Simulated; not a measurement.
# The (100) face of hcp Y (10-atom slab): surface electronic structure, part 2 of 3

How far below the vacuum do the levels of the (100) face of hcp Y (10-atom slab) lie, and where along the normal do they sit?

DFT, PBEsol, plane-wave PAW, default files, scalar-relativistic.

So far, work function, upper face (eV): step 2 (relaxation) 2.90.

## Step 3: Layer-resolved bands, DOS and potential

The main run: bands along the zone's path, each state's share in the top and middle regions, the DOS and the planar potential.

The input, input.yaml:

```yaml
crystal:
  lattice:
    - [3.6474, 0.0, 0.0]
    - [0.0, 5.7306, 0.0]
    - [0.0, 0.0, 30.740791603]
  atoms:
    - { symbol: "Y", position: [1.0, 0.75, 0.7285965753] }
    - { symbol: "Y", position: [1.0, 0.25, 0.6675966353] }
    - { symbol: "Y", position: [0.5, 0.75, 0.6352575353] }
    - { symbol: "Y", position: [0.5, 0.25, 0.568502705] }
    - { symbol: "Y", position: [1.0, 0.75, 0.534251352] }
    - { symbol: "Y", position: [1.0, 0.25, 0.465748648] }
    - { symbol: "Y", position: [0.5, 0.75, 0.431497295] }
    - { symbol: "Y", position: [0.5, 0.25, 0.3647424647] }
    - { symbol: "Y", position: [1.0, 0.75, 0.3324033647] }
    - { symbol: "Y", position: [1.0, 0.25, 0.2714034247] }
kpoints:
  mp_grid: { grid: [10, 8, 1] }
scf:
  occupations: { method: fermi_dirac, width: 0.05 }
  n_extra_bands: 19
hamiltonian:
  xc: pbesol
  pseudopotentials: { kind: paw }
output:
  forces: true
  write_potential: true
  volumetric_format: []
  efg: { contact_densities: true }
  dos:
    projected: true
    de: 0.05
    e_range: [-30, 12]
    method: { smearing: { sigma: 0.15, scheme: gaussian } }
  eigenstates:
    kpoints:
      - [0.5, 0.0, 0.0]
      - [0.46428571, 0.0, 0.0]
      - [0.42857143, 0.0, 0.0]
      - [0.39285714, 0.0, 0.0]
      - [0.35714286, 0.0, 0.0]
      - [0.32142857, 0.0, 0.0]
      # [... 40 more points ...]
      - [0.5, 0.1, 0.0]
      - [0.5, 0.05, 0.0]
    e_range: [-8.0, 4.0]
    unfold:
      supercell_matrix: [[1, 0, 0], [0, 1, 0], [0, 0, 1]]
      layers:
        axis: 3
        edges: [0.141283, 0.348573, 0.42283, 0.57717, 0.651426, 0.858716]
```

On the command line:

```
$ dft run input.yaml --threads 4 --pin off --max-ram 12288MiB --backend cpu --events-out ev --progress --plain --runs-dir out
```

Numbers of over 12 decimals in the logs are rounded to 6 here.

The log of the run:

```text
[...]
Y: output.efg is read without spin–orbit coupling, which moves field gradients at and beside such atoms by some per cent and up to a factor of two; PAW files take it under magnetization.noncollinear and magnetization.spin_orbit
[...]
Crystal: 10 atoms, lattice volume = 642.538 Å³
Basis set: ecut = 420 eV, 12577 PW (Γ), exchange–correlation on 50×80×432 points (8 copies of the dense FFT grid, shifted against one another)
Bands: 74, of which v1, the nominal top of the filled ones, is band 55 counted from 1 (54 counted from 0)
Symmetry: 8 space group operations
[...]
k-points: 30 of 80
[...]
SCF iter   1: F=—  HF=-37947.199318 eV  |F-HF|=—  |Δ(HF+E_count)|=         —  Δρ=4.67e-3  dr2=4.17e0  ethr=1.77e-3  ⟨swp⟩=9.5  Hψ=9625  notcnv=0  defer=1
[...]
SCF iter   9: F=-37947.132770 eV  HF=-37947.132770 eV  |F-HF|=3.02e-8  |Δ(HF+E_count)|=   5.55e-8  Δρ=1.65e-6  dr2=5.72e-8  ethr=9.09e-11  ⟨swp⟩=17.5  Hψ=15522  notcnv=0
SCF 1 converged in 9 iterations: F = -37947.132770 eV  dr2 = 5.72e-8
[...]
NSCF: frozen V_eff on 48 k-points
[...]
SCF converged after 9 iterations
Free energy (F): -37947.132770 eV
[...]
Internal energy: -37946.951035 eV  (E = F + TS)
E sigma→0 (E₀):  -37947.041902 eV
Entropy (-TS):   -0.181735 eV (-18.174 meV/atom)
Fermi energy:    3.355061 eV
[...]
--- Forces (eV/Å), atoms counted from 1 ---
  atom   1  Y      0.00000000     0.00000000    -0.00264132
  atom   2  Y      0.00000000     0.00000000    -0.00873138
  atom   3  Y      0.00000000     0.00000000     0.01583232
  atom   4  Y      0.00000000     0.00000000    -0.19309517
  atom   5  Y      0.00000000     0.00000000    -0.09452730
  atom   6  Y      0.00000000     0.00000000     0.09452730
  atom   7  Y      0.00000000     0.00000000     0.19309517
  atom   8  Y      0.00000000     0.00000000    -0.01583232
  atom   9  Y      0.00000000     0.00000000     0.00873138
  atom  10  Y      0.00000000     0.00000000     0.00264132
  max |Σ_I F_I| component: 4.34e-18 eV/Å
--- PAW observables at the nuclei: V_zz in 10²¹ V/m², potentials from the cell's mean, atoms counted from 1 ---
  atom   1  Y  V_zz =    -5.255752   η = 0.7323   by run symmetry: allowed
            electrostatic potential = -5706.870844 V   contact ρ = 443176.443936 e/Å³
  atom   2  Y  V_zz =    +6.020346   η = 0.5774   by run symmetry: allowed
            electrostatic potential = -5707.689497 V   contact ρ = 443169.041122 e/Å³
  atom   3  Y  V_zz =    -2.937831   η = 0.3697   by run symmetry: allowed
            electrostatic potential = -5708.131227 V   contact ρ = 443168.268398 e/Å³
  atom   4  Y  V_zz =    +2.558860   η = 0.7016   by run symmetry: allowed
            electrostatic potential = -5707.858713 V   contact ρ = 443168.279169 e/Å³
  atom   5  Y  V_zz =    +2.275240   η = 0.4824   by run symmetry: allowed
            electrostatic potential = -5707.761510 V   contact ρ = 443168.536625 e/Å³
  atom   6  Y  V_zz =    +2.275240   η = 0.4824   by run symmetry: allowed
            electrostatic potential = -5707.761510 V   contact ρ = 443168.536625 e/Å³
  atom   7  Y  V_zz =    +2.558860   η = 0.7016   by run symmetry: allowed
            electrostatic potential = -5707.858713 V   contact ρ = 443168.279169 e/Å³
  atom   8  Y  V_zz =    -2.937831   η = 0.3697   by run symmetry: allowed
            electrostatic potential = -5708.131227 V   contact ρ = 443168.268398 e/Å³
  atom   9  Y  V_zz =    +6.020346   η = 0.5774   by run symmetry: allowed
            electrostatic potential = -5707.689497 V   contact ρ = 443169.041122 e/Å³
  atom  10  Y  V_zz =    -5.255752   η = 0.7323   by run symmetry: allowed
            electrostatic potential = -5706.870844 V   contact ρ = 443176.443936 e/Å³
--- Band table (eV; the first three rows and the last of 30) ---
  k-point 0: bands = [... 51 lower, 2.9268, 3.1980, 3.2220, 3.3490, 3.4383, 3.7544, 3.8223, 4.0688, ... 15 higher]
  k-point 1: bands = [... 51 lower, 2.9360, 3.1937, 3.2187, 3.2895, 3.4556, 3.6423, 3.8334, 3.9696, ... 15 higher]
  k-point 2: bands = [... 51 lower, 3.0115, 3.2512, 3.2589, 3.3388, 3.4107, 3.6129, 3.7406, 3.9576, ... 15 higher]
  k-point 29: bands = [... 51 lower, 3.0305, 3.4268, 3.4268, 3.4660, 3.4660, 3.5931, 3.5931, 3.7702, ... 15 higher]
```

Wall time 59 s (4 threads of Arm Neoverse V1, shared host); peak memory 2.3 GiB.

In the SCF lines HF is the Harris–Foulkes energy and dr2 the Hartree energy of the density residual, in eV; the loop may stop once dr2 is under the threshold and the program's other checks hold. Hψ counts applications of the Hamiltonian.

Numbers from this step:

```yaml
free_energy: -37947.1328 eV
energy_at_zero_smearing: -37947.0419 eV
smearing_term_ts: 0.1817 eV
fermi_energy: 3.355 eV
zero_of_energy: Fermi level
share_of_occupied_states_in_no_projected_shell: 0.0067 of the occupied states in the window
dos_at_the_fermi_level: 22.12 states/eV/cell
work_function_upper_face: 2.904 eV
work_function_lower_face: 2.904 eV
```

A(k,E), total over k along the path and E. Zero: Fermi level.

Values in eV⁻¹, 12 rows by 16 columns, each cell a mean:
```
 9.2  8.7  7.6  8.2  6.8  7.5 10.1 11.5 11.4  8.8  7.0  7.0  7.1  8.2  9.3  9.3
 5.8  5.7  7.4  7.3  6.6  6.6  6.7  8.3  9.7 12.3 12.7 12.3 11.9  8.7  6.1  5.9
 9.9 11.9 10.6  7.4  6.1  6.3  6.5  5.3  4.6  4.3  6.2  7.4  7.1  9.1 10.7  9.8
 8.3  6.1  5.0  5.7  5.3  4.5  3.1  1.2  1.1  3.8  4.8  4.9  6.3  6.9  7.1  8.1
 3.6  2.1  1.6  2.0  2.9  3.4  4.7  5.9  6.2  4.6  5.5  5.5  4.5  3.9  4.0  3.9
 0.4  2.0  1.6  1.4  1.4  1.4  2.1  3.5  4.0  4.0  1.6  0.3  0.2  0.2  0.2  0.2
 0.1  0.4  1.8  1.6  1.4  1.5  1.7  1.9  1.4  0.3  0.1  0.1  0.1  0.1  0.1  0.1
 0.1  0.1  0.4  1.5  2.1  2.0  1.2  0.2  0.1  0.1  0.1  0.1  0.1  0.1  0.1  0.1
 0.0  0.0  0.1  0.1  0.2  0.2  0.1  0.1  0.1  0.0  0.0  0.0  0.0  0.0  0.0  0.0
 0.0  0.0  0.0  0.0  0.1  0.1  0.0  0.0  0.0  0.0  0.0  0.0  0.0  0.0  0.0  0.0
 0.0  0.0  0.0  0.0  0.0  0.0  0.0  0.0  0.0  0.0  0.0  0.0  0.0  0.0  0.0  0.0
 0.0  0.0  0.0  0.0  0.0  0.0  0.0  0.0  0.0  0.0  0.0  0.0  0.0  0.0  0.0  0.0
```
Columns: k along the path (Å⁻¹) from 0 to 2.82 (not evenly spaced); rows upwards: E (eV) from -7.7 to 1.61.

A(k,E), top over k along the path and E. Zero: Fermi level.

Ten even steps from '_' (0.00 eV⁻¹) to '@' (3.51 eV⁻¹), each cell a mean:
```
----------==****----++##********++--::..::================--
++**##**++====::::::----++****************======++======++++
%%++--==**##**********++++++++++**####****########%%%%@@@@@@
--++++++++****++======++**##%%%%%%@@@@@@##**++++++==--------
==++%%@@##++==++++++**++======----::::==++++++++============
##**++====--::::::::....______________::--==++++++**########
----::....::--::::::::::..________..------------------------
--::......__::::----------==----====--------==--------------
__......__..____........::::--------::::::..________________
____......__................::::::::::______________________
______..__....__________....::::....________________________
______________..........__..________________________________
____________..________..____________________________________
________________....________________________________________
____________________________________________________________
____________________________________________________________
____________________________________________________________
____________________________________________________________
____________________________________________________________
____________________________________________________________
____________________________________________________________
____________________________________________________________
```
Columns: k along the path (Å⁻¹) from 0 to 2.82 (not evenly spaced); rows upwards: E (eV) from -7.7 to 1.61.

A(k,E), middle over k along the path and E. Zero: Fermi level.

Values in eV⁻¹, 12 rows by 16 columns, each cell a mean:
```
3.40 3.36 2.93 2.67 2.52 2.57 3.25 4.00 3.84 2.80 2.15 2.19 2.20 2.80 3.32 3.40
0.53 0.87 1.46 1.54 1.45 1.54 1.71 2.35 2.98 4.27 4.61 4.03 3.61 2.08 0.68 0.49
3.05 3.35 3.07 2.01 1.30 1.44 1.55 1.11 0.86 0.71 1.21 1.76 1.90 2.85 3.61 3.17
2.76 2.35 1.75 1.83 1.77 1.46 1.04 0.40 0.31 1.02 1.22 1.22 1.64 1.97 2.01 2.45
1.43 0.57 0.48 0.64 0.90 1.04 1.26 1.60 1.79 1.26 1.65 2.16 1.95 1.66 1.71 1.72
0.16 0.67 0.43 0.45 0.47 0.49 0.74 1.08 1.10 1.41 0.71 0.11 0.08 0.08 0.09 0.09
0.03 0.19 0.60 0.34 0.41 0.42 0.39 0.73 0.64 0.13 0.05 0.03 0.03 0.03 0.03 0.03
0.02 0.02 0.17 0.62 0.66 0.67 0.52 0.08 0.04 0.03 0.02 0.02 0.02 0.02 0.02 0.02
0.01 0.01 0.02 0.04 0.10 0.08 0.03 0.02 0.02 0.02 0.01 0.01 0.01 0.01 0.01 0.01
0.01 0.01 0.01 0.01 0.02 0.02 0.01 0.01 0.01 0.01 0.01 0.01 0.01 0.01 0.01 0.01
0.01 0.01 0.01 0.01 0.01 0.01 0.01 0.01 0.01 0.01 0.01 0.01 0.01 0.01 0.01 0.01
0.01 0.01 0.01 0.01 0.01 0.01 0.01 0.01 0.01 0.01 0.01 0.01 0.00 0.01 0.01 0.01
```
Columns: k along the path (Å⁻¹) from 0 to 2.82 (not evenly spaced); rows upwards: E (eV) from -7.7 to 1.61.

Peaks of A(k,E) at the labelled points: for each region the eleven nearest the zero at most, each over 6 % of that point's highest, and the highest may be left out; weight and spread sum the levels within three half widths or 0.3 eV, so near peaks share levels. Peaks of the spectral function, the first 40 of 119 rows:

| point | weight on | E (eV) | A (1/eV) | weight near the peak | rms spread of levels (eV) |
| --- | --- | --- | --- | --- | --- |
| X | total | -1.66 | 12.63 | 4 | 0.132 |
| X | total | -1.36 | 9.588 | 2 | 0.009 |
| X | total | -1.04 | 10.1 | 4 | 0.131 |
| X | total | -0.64 | 19.33 | 7 | 0.075 |
| X | total | -0.22 | 10.76 | 4 | 0.077 |
| X | total | -0.12 | 10.48 | 4 | 0.077 |
| X | total | 0.46 | 11.5 | 4 | 0.063 |
| X | total | 0.54 | 11.14 | 4 | 0.063 |
| X | total | 0.98 | 9.56 | 3 | 0.102 |
| X | total | 1.2 | 7.637 | 7 | 0.193 |
| X | total | 1.42 | 17.25 | 6 | 0.107 |
| X | top | -1.66 | 0.977 | 0.522 | 0.146 |
| X | top | -1.36 | 2.977 | 0.708 | 0.009 |
| X | top | -1.04 | 1.343 | 0.361 | 0.126 |
| X | top | -0.6 | 4.6 | 1.357 | 0.058 |
| X | top | -0.24 | 1.776 | 0.671 | 0.082 |
| X | top | -0.1 | 1.972 | 0.671 | 0.082 |
| X | top | 0.46 | 5.131 | 1.792 | 0.062 |
| X | top | 0.98 | 3.448 | 0.84 | 0.042 |
| X | top | 1.4 | 1.821 | 0.534 | 0.087 |
| X | middle | -1.66 | 6.111 | 1.566 | 0.05 |
| X | middle | -1.04 | 4.067 | 1.971 | 0.132 |
| X | middle | -0.76 | 5.837 | 2.764 | 0.161 |
| X | middle | -0.22 | 5.076 | 1.809 | 0.072 |
| X | middle | 0.58 | 0.553 | 0.075 | 0.037 |
| X | middle | 1.2 | 4.352 | 2.654 | 0.133 |
| X | middle | 1.42 | 7.198 | 2.894 | 0.123 |
| Γ | total | -1.42 | 5.837 | 3 | 0.184 |
| Γ | total | -1.28 | 5.835 | 2 | 0.074 |
| Γ | total | -0.92 | 8.262 | 3 | 0.098 |
| Γ | total | -0.74 | 5.93 | 3 | 0.098 |
| Γ | total | -0.42 | 5.562 | 3 | 0.134 |
| Γ | total | -0.14 | 10.11 | 5 | 0.174 |
| Γ | total | 0 | 8.567 | 4 | 0.097 |
| Γ | total | 0.44 | 8.401 | 5 | 0.144 |
| Γ | total | 0.72 | 13 | 4 | 0.112 |
| Γ | total | 1.2 | 5.748 | 3 | 0.139 |
| Γ | total | 1.5 | 11.5 | 7 | 0.111 |
| Γ | top | -1.74 | 1.569 | 0.366 | 0.009 |
| Γ | top | -1.42 | 1.371 | 0.56 | 0.147 |

The DOS has structure finer than the step of the table below, so its rows give means over 2 eV, whole bins alone (the curve runs from -25.4 to 1.38 eV). Peaks (eV: height): total -23.4: 36.2, -22.5: 71.7, 0.0: 22.4; Y 4d 0.0: 19.8, 1.1: 15.9; Y 5s -3.1: 2.55, -2.1: 3.40, -1.6: 4.04; Y 5p* 0.2: 1.50, 0.7: 1.52; Y 4p -23.4: 35.8, -22.5: 70.8.

* holds the states left over by the projection beside any projected weight of its own. The DOS by E, zero at the Fermi level; means over each step; values in states/eV/cell:

| E (eV) | total | Y 4d | Y 5s | Y 5p* | Y 4p |
| --- | --- | --- | --- | --- | --- |
| -24 | 6.08 | 0.0382 | 0.0222 | 0 | 6.02 |
| -22 | 23.9 | 0.197 | 0.106 | 0 | 23.6 |
| -20 | 0 | 0 | 0 | 0 | 0 |
| -18 | 0 | 0 | 0 | 0 | 0 |
| -16 | 0 | 0 | 0 | 0 | 0 |
| -14 | 0 | 0 | 0 | 0 | 0 |
| -12 | 0 | 0 | 0 | 0 | 0 |
| -10 | 0 | 0 | 0 | 0 | 0 |
| -8 | 0 | 0 | 0 | 0 | 0 |
| -6 | 0 | 0 | 0 | 0 | 0 |
| -4 | 1.04 | 0.0476 | 0.966 | 0.0221 | 0 |
| -2 | 6.37 | 3.35 | 2.85 | 0.176 | 0 |
| 0 | 16.1 | 14.0 | 1.10 | 0.989 | 0 |

Simulated valence spectra by photon energy, shown to 13 eV, since a deeper line would dwarf them at some energies; the 100 % can be that line's tail at the edge; this run's widths, added to any smearing of the DOS itself: Gaussian 0.3 eV, Lorentzian 0.05 eV plus 0.03 an eV of depth. Intensity against binding energy, zero at the Fermi level; values in % of the maximum within 13 eV:

```
binding energy (eV)  21.2 eV  100 eV  1486.7 eV  5414.7 eV  9251.7 eV
               -1.0    0.608   0.841       1.11       2.13       1.75
               -0.5     1.72    1.98       2.26       3.37       2.63
                0.0     63.4    63.8       63.4       61.0       39.5
                0.5     85.9    84.3       87.0       85.1       56.3
                1.0     54.5    58.1       60.9       81.7       68.9
                1.5     40.7    53.4       52.3       99.4       98.3
                2.0     15.5    28.8       27.0       75.8       83.3
                2.5     5.49    17.5       15.3       58.4       67.6
                3.0     2.19    12.0       10.3       45.5       53.7
                3.5    0.882    7.60       6.68       31.6       37.4
                4.0    0.394    4.81       4.52       21.7       25.6
                4.5    0.187    1.92       2.19       9.41       10.5
                5.0    0.116   0.674       1.12       3.53       3.30
                5.5   0.0869   0.538       1.03       3.02       2.65
                6.0   0.0686   0.500       1.03       2.97       2.52
                6.5   0.0558   0.489       1.06       3.02       2.53
                7.0   0.0464   0.492       1.10       3.13       2.60
                7.5   0.0392   0.504       1.16       3.28       2.71
                8.0   0.0336   0.523       1.22       3.47       2.85
                8.5   0.0291   0.548       1.30       3.68       3.02
                9.0   0.0255   0.578       1.39       3.93       3.21
                9.5   0.0225   0.615       1.49       4.22       3.44
               10.0   0.0201   0.657       1.60       4.54       3.70
               10.5   0.0180   0.705       1.73       4.91       3.99
               11.0   0.0162   0.761       1.88       5.32       4.33
               11.5        -   0.826       2.04       5.80       4.71
               12.0        -   0.900       2.24       6.35       5.15
               12.5        -   0.987       2.46       6.98       5.67
```

Maxima picked by a test of local sharpness, so broad peaks and shoulders can be missing; peaks within 0.45 eV of a curve's cut are left out. Valence peaks, by row:

| photon energy (eV) | binding energy (eV) | height (% of the maximum within 13 eV) | main shell | its share (%) |
| --- | --- | --- | --- | --- |
| 21.2 | 0.2 | 100 | Y 4d | 99.75 |
| 100 | 22.55 | 423 | Y 4p | 99.48 |
| 100 | 0.2 | 100 | Y 4d | 93.5 |
| 1487 | 22.5 | 1168 | Y 4p | 99.81 |
| 1487 | 0.2 | 100 | Y 4d | 94.54 |
| 5415 | 22.5 | 3339 | Y 4p | 99.87 |
| 5415 | 1.55 | 100 | Y 5s | 69.16 |
| 5415 | 0.2 | 96.07 | Y 4d | 73.28 |
| 9252 | 22.5 | 2707 | Y 4p | 99.84 |
| 9252 | 1.6 | 100 | Y 5s | 85.4 |
| 9252 | 0.2 | 62.3 | Y 4d | 52.8 |

[end of part 2 of 3]

[Logs are printed without paths, hosts, clocks, repeated set-up lines and the standing remarks that a program may print on its own settings, such as how far it seeks lower states.]

[Hosts, paths, dates, database ids (printed as entryN), source tags and the programs' standing remarks are cut or masked in the printed files.]

[Maps of the electrostatic potential energy from the program leave out the sawtooth potential of an applied field or a dipole correction, so their vacuum need not be flat; work functions include it.]
